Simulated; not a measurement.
**Quasiparticle gap of CdTe (F-43m)**

Aim: the quasiparticle gap of CdTe (F-43m), starting from HSE06.

Main program and level: unnamed code; HSE06, then G0W0 on it, plane waves, PAW.

**Experimental background.**

- Gap 1.48 ± 0.02 eV: direct optical gap from Tauc analysis, 1.5 h deposition; UV-vis diffuse reflectance; film (electrodeposited 1.5 h on FTO, Te-rich) (“Electrodeposition of CdTe Thin Films for Solar Energy Water Splitting”, 2020, pmc:7177234).

- Gap 1.592 eV: near-band-edge L1 bound-exciton energy extrapolated to 0 K (Varshni), slightly below the true gap; temperature-dependent photoluminescence; 0 K; bulk crystal (vertical Bridgman single crystal) (“Photoluminescence characteristics of Cd1-xMnxTe single crystals grown by the vertical Bridgman method”, 2012, pmc:3275455).

- Gap 1.32 ± 0.02 eV: direct optical gap from Tauc analysis, 2.5 h deposition; UV-vis diffuse reflectance; film (electrodeposited 2.5 h on FTO, nearly stoichiometric) (“Electrodeposition of CdTe Thin Films for Solar Energy Water Splitting”, 2020, pmc:7177234).

Report form: the programs' logs are mostly left out.

In doubt: masses and optical values from hybrid runs of this build are listed as unsure (step 3), which bears on the screening that GW takes from such a start.

## 1. The structure

It takes space group F-43m (No. 216, cubic). The conventional cell has a = 6.480 Å, b = 6.480 Å, c = 6.480 Å, α = 90.00°, β = 90.00°, γ = 90.00°. Cd has 4 Te at 2.81 Å nearest. Nearest to Te lie 4 Cd at 2.81 Å. Farther neighbours and most contacts between anions are not listed.

The cell and positions come from the Crystallography Open Database and are kept as given unless a step says otherwise. Spin-orbit coupling is left out unless a step names it. The default PAW set here is soft_1. Its files were made with PBE.

## 2. The starting point: HSE06

The screened hybrid is the usual rung above semilocal functionals: a quarter of exact exchange, cut off beyond a few ångström.

This step: DFT, HSE06, plane waves, PAW.

Input file input.yaml:

```yaml
crystal:
  lattice:
    - [0.0, 3.24, 3.24]
    - [3.24, 0.0, 3.24]
    - [3.24, 3.24, 0.0]
  atoms:
    - { symbol: Cd, position: [0.0, 0.0, 0.0] }
    - { symbol: Te, position: [0.25, 0.25, 0.25] }
kpoints:
  mp_grid: { grid: [4, 4, 4] }
  band_path:
    path:
      - [0.0, 0.0, 0.0]
      - [-0.5, -0.5, 0.0]
      - [-0.375, -0.375, 0.25]
      - [-0.375, 0.0, 0.375]
      - [0.0, 0.0, 0.5]
      - [-0.5, -0.25, 0.25]
    npoints: 1
hamiltonian:
  xc: hse06
  pseudopotentials: { kind: paw, paw: { folder: "./paw" } }
scf:
  occupations: { method: fixed }
  n_extra_bands: 4
output:
  eigenvalues: true
```

Run with:

```bash
$ dft run input.yaml --threads 3 --pin off --max-ram 92160MiB --backend cuda --events-out ev --progress --plain --runs-dir out --devices 1 --max-vram 13GiB
```

Wall time 25 s (1 × NVIDIA H100 80GB HBM3 (shared by 6 runs) with 3 threads of AMD EPYC 7R13 (Zen 3), shared host); peak memory 1.1 GiB.

Numbers from this step:

```yaml
gap: 1.650 eV
valence_top_at: Γ
conduction_bottom_at: Γ
least_direct_gap: 1.650 eV
exact_exchange_fraction: 0.25
```

The gap is direct, at Γ.

## 3. One-shot GW

G0W0 replaces the xc potential by the self-energy, built once from these orbitals. Only a window of levels is corrected, while the sums run over the empty bands that the input names.

This step: G0W0 on HSE06, plane waves, PAW.

input.yaml, the sections that differ from step 2:

```yaml
kpoints:
  mp_grid: { grid: [4, 4, 4] }
scf:
  occupations: { method: fixed }
gw:
  n_empty_bands: 203
  ecut_chi: 120
  qp_bands: [v2, c2]
  qp_kpoints: band_edges
  screening: { model: contour_deformation }
# crystal, hamiltonian: as in step 2
# output: removed
```

The job ended after 38 s (1 × NVIDIA H100 80GB HBM3 (shared by 6 runs) with 3 threads; peak memory 1.3 GiB).

This step gave:

```
bands summed                                 : 221
RPA ε∞ on this mesh (eigenvalues)            : 8.883, 8.883, 8.883
plane waves in the screening matrix          : 181
q-points in the mesh                         : 64
G0W0 gap on the mesh                         : 1.890 eV
k of the valence top                         : 0, 0, 0
k of the conduction bottom                   : 0, 0, 0
starting gap on the mesh                     : 1.650 eV
Z at the valence top                         : 0.7822
Z at the conduction bottom                   : 0.8026
least direct G0W0 gap on the computed points : 1.890 eV
```

The gap on the mesh goes from 1.65 eV to 1.89 eV, a correction of +0.24 eV. Between the two edge states, bare exchange in place of the xc potential would open the gap by 5.33 eV, and correlation takes back 5.10 eV.

Limits: finite bands, cutoff and mesh; no spin-orbit coupling. v1 is the top filled band, c1 the lowest empty one. Levels before and after the correction, in eV, zero at the valence-band top of each column:

```
       conduction bottom  valence top
HSE06               1.65         0.00
 G0W0               1.89         0.00
```

```csv
,level,occupation,energy (eV)
HSE06,Γ v2-v1,2,0.000
HSE06,Γ c1,0,1.650
HSE06,Γ c2,0,5.466
G0W0,Γ v2-v1,2,0.000
G0W0,Γ c1,0,1.890
G0W0,Γ c2,0,5.694
```

The parts of the quasiparticle energy at the two band edges (eV; QP = start + Σx + Σc − Vxc):

```
 run               edge  start      Σx     Σc     Vxc     Z    QP
G0W0        valence top   6.98  -17.74   1.32  -16.16  0.78  6.72
G0W0  conduction bottom   8.63   -8.86  -3.78  -12.61  0.80  8.61
```

For a hybrid start, Vxc holds its share of exact exchange.

## 4. Outcome

```yaml
hse06_gap: 1.65 eV, direct
g0w0_gap_on_the_mesh: 1.89 eV, from k = Γ to k = Γ
gw_settings: 4×4×4 mesh, 203 empty bands, screening to 120 eV
known_limits: not at the basis limit; no spin-orbit coupling
```

**Reading.** G0W0 changes the gap by +0.24 eV, from 1.65 eV to 1.89 eV on the mesh: the valence edge shifts by −0.26 eV and the conduction edge by −0.02 eV on the run's own scale. Z is 0.78 and 0.80 at the edges, as usual for well-defined quasiparticles. Bands and cutoff are finite, so the gap is not at the basis limit. The miss can reach some tenths of an eV and take either sign; the mesh is an error of its own. Against experiment, by G0W0@HSE06: the direct gap of 1.89 eV lies +0.41 eV from the measured 1.48 ± 0.02 eV (direct, 2020); the direct gap of 1.89 eV lies +0.30 eV from the measured 1.592 eV (exciton, 0 K, 2012); the direct gap of 1.89 eV lies +0.57 eV from the measured 1.32 ± 0.02 eV (direct, 2020). An exciton line or allowed optical edge lies below the quasiparticle gap by the binding energy; a forbidden edge can push the onset above it. The calculation has static nuclei and no excitons; a measured gap holds zero-point and thermal motion, which mostly lowers it. With atoms this heavy the missing spin-orbit coupling can matter too.

[Paths, hosts, dates, memory and timing lines, banners, echoed tables and standing remarks are left out of the program output.]

[Logs are printed without paths, hosts, clocks, repeated set-up lines and the standing remarks that a program may print on its own settings, such as how far it seeks lower states.]

[Runs of the session that timed out or met a known fault of the program may be left out.]

[Cells called generated may have been cut or substituted from an entry of the Crystallography Open Database or the Materials Project.]

[Hosts, paths, dates, database ids (printed as entryN), source tags and the programs' standing remarks are cut or masked in the printed files.]
